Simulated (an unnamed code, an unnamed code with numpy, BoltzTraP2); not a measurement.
# MgS: deformation potentials from strained cells, part 2 of 2

Aim: how do the band edges of MgS move and split under small strains? The cell was relaxed beforehand at this level; its volume lies 3.6 % under that of the starting entry.

unnamed code; DFT LDA, scalar-relativistic, plane waves, PAW.

So far. Step 5 (Strained cell: uniform, -0.5 %): The pressure is 0.95 GPa.

**8. Strained cell: along z, +0.5 % (continued)**

From the run's Fermi level; bands 1 to 16 are filled. Levels at the listed points:

```
k1  k2  k3  band 14 (eV)  band 15 (eV)  band 16 (eV)  band 17 (eV)  band 18 (eV)  band 19 (eV)
 0   0   0        -1.782        -1.782        -1.671         1.671         2.924          5.72
 0   0   0        -1.782        -1.782        -1.671         1.671         2.924          5.72
```

**9. Strained cell: along z, -0.5 %**

The same strain reversed: the difference of the two runs gives the linear term.

The cell differs from the one that the last finished run ended in (c 6.391 → 6.328 Å).

The input, input.yaml:

```yaml
crystal:
  lattice:
    - [3.9849427083, 0.0, 0.0]
    - [-1.9924713542, 3.451061618, 0.0]
    - [0.0, 0.0, 6.3275202231]
  atoms:
    - { symbol: Mg, position: [0.6666666667, 0.3333333333, 0.49657772] }
    - { symbol: Mg, position: [0.3333333333, 0.6666666667, 0.99657772] }
    - { symbol: S, position: [0.3333333333, 0.6666666667, 0.37842128] }
    - { symbol: S, position: [0.6666666667, 0.3333333333, 0.87842128] }
kpoints:
  mp_grid: { grid: [6, 6, 4] }
hamiltonian:
  xc: lda
scf:
  occupations: { method: gaussian, width: 0.01 }
  n_extra_bands: 7
output:
  forces: true
  stress: true
  eigenvalues: true
  eigenstates: { kpoints: [[0.0, 0.0, 0.0], [0.0, 0.0, 0.0]] }
  write_potential: true
  volumetric_format: npy
relax:
  adjacent_minimum: "off"
  f_tol: 0.002
  max_steps: 30
```

The run is started by

```sh
dft run input.yaml --threads 2 --pin off --max-ram 5120MiB --backend cpu --events-out ev --progress --plain --runs-dir out
```

Numbers of over 12 decimals in the logs are rounded to 6 here.

The program printed:

```text
[...]
Crystal: 4 atoms, lattice volume = 87.018 Å³
Basis set: ecut = 420 eV, 1725 PW (Γ)
Bands: 23, of which v1, the nominal top of the filled ones, is band 16 counted from 1 (15 counted from 0)
Symmetry: 12 space group operations
[...]
k-points: 21 of 144 (time reversal used)
[...]
--- Relaxed structure (3 steps of the walk, 3 accepted, 0 SCFs on fresh bases) ---
  F+E_penalty+E_count = -5548.04382734 eV   max|allowed force component| = 3.665e-4 eV/Å
  atoms:
    - { symbol: Mg, position: [0.666667, 0.333333, 0.495966] }
    - { symbol: Mg, position: [0.333333, 0.666667, 0.995966] }
    - { symbol: S, position: [0.333333, 0.666667, 0.379033] }
    - { symbol: S, position: [0.666667, 0.333333, 0.879033] }
[key lines of the parts left out:]
SCF converged after 4 iterations
Free energy (F): -5548.043827 eV
Fermi energy:    5.091589 eV
P = ⅓ Tr σ = 0.2943 GPa (2.943 kbar)
```

The job ended after 6.3 s (2 threads of Arm Neoverse V1, shared host; peak memory 0.35 GiB; 12 s of CPU time).

From the run's Fermi level; bands 1 to 16 are filled. Levels at the listed points:

```
k1  k2  k3  band 14 (eV)  band 15 (eV)  band 16 (eV)  band 17 (eV)  band 18 (eV)  band 19 (eV)
 0   0   0         -1.85         -1.85        -1.676         1.676         2.854         5.643
 0   0   0         -1.85         -1.85        -1.676         1.676         2.854         5.643
```

**10. Deformation potentials**

Levels of different cells share no zero. Differences between bands need none; single edges are taken against the potential at the nuclei and a deep semicore band.

This step: DFT LDA, scalar-relativistic, plane waves, PAW (unnamed code with numpy post-processing).

Numbers from this step:

* conduction volume potential: -2.408 eV, from the deepest semicore band
* valence volume potential: 2.585 eV, from the deepest semicore band
* longitudinal constants: 89.2, 89.2, 82.1 GPa, along x, y and z of the run's Cartesian frame, ions relaxed
* modulus for uniform scaling (Voigt): 61.5 GPa
* bulk modulus: 61.2 GPa
* volume deformation potential of the gap: -4.994 eV, dE_gap/dlnV
* pressure coefficient of the gap: 75 meV/GPa

Central differences at +-0.005; hydro per unit volume strain; mean over a degenerate set; potential at the nuclei: smooth potential under a Gaussian of 0.2 Å, mean over atoms; neither reference gives absolute potentials. Deformation, by row:

```
strain        band  point  kx (Å⁻¹)  ky (Å⁻¹)  kz (Å⁻¹)  dE/d(strain), from the electrostatic potential at the nuclei (eV)  the same from the deepest semicore band (eV)  lowest branch less the mean (eV)  highest branch less the mean (eV)
 hydro  conduction      Γ         0         0         0                                                             -3.818                                        -2.408                                 -                                  -
 hydro     valence      Γ         0         0         0                                                              1.176                                         2.585                                 -                                  -
    xx  conduction      Γ         0         0         0                                                             -3.616                                        -2.098                                 -                                  -
    xx     valence      Γ         0         0         0                                                              3.337                                         4.855                                 -                                  -
    zz  conduction      Γ         0         0         0                                                             -4.216                                        -3.033                                 -                                  -
    zz     valence      Γ         0         0         0                                                             -3.203                                         -2.02                                 -                                  -
```

One per cent more volume, by uniform scaling, moves the gap of 3.35 eV by -50 meV.

**11. Results**

| Quantity | Value |
| --- | --- |
| conduction volume potential | -2.408 eV, from the deepest semicore band |
| valence volume potential | 2.585 eV, from the deepest semicore band |
| longitudinal constants | 89.2, 89.2, 82.1 GPa, along x, y and z of the run's Cartesian frame, ions relaxed |
| modulus for uniform scaling (Voigt) | 61.5 GPa |
| bulk modulus | 61.2 GPa |
| volume deformation potential of the gap | -4.994 eV, dE_gap/dlnV |
| pressure coefficient of the gap | 75 meV/GPa |

**Reading.** The gap changes by -4.99 eV per unit of uniform volume strain, and by 75 meV per GPa of hydrostatic pressure. Uniform shrinking of the cell opens the gap. Pressure strains the axes unevenly, so the pressure coefficient follows from the strain along each axis and is not the volume potential over the bulk modulus. Differences between bands need no reference. Shifts of a single edge depend on the reference, and neither one used here is absolute. Below cubic symmetry pressure strains the axes unequally, so the pressure coefficient is built from the potentials along the axes and differs from −a/B.

[Launcher and loader lines and one remark on files are left out of these logs.]

[Logs are printed without paths, hosts, clocks, repeated set-up lines and the standing remarks that a program may print on its own settings, such as how far it seeks lower states.]

[Hosts, paths, dates, database ids (printed as entryN), source tags and the programs' standing remarks are cut or masked in the printed files.]
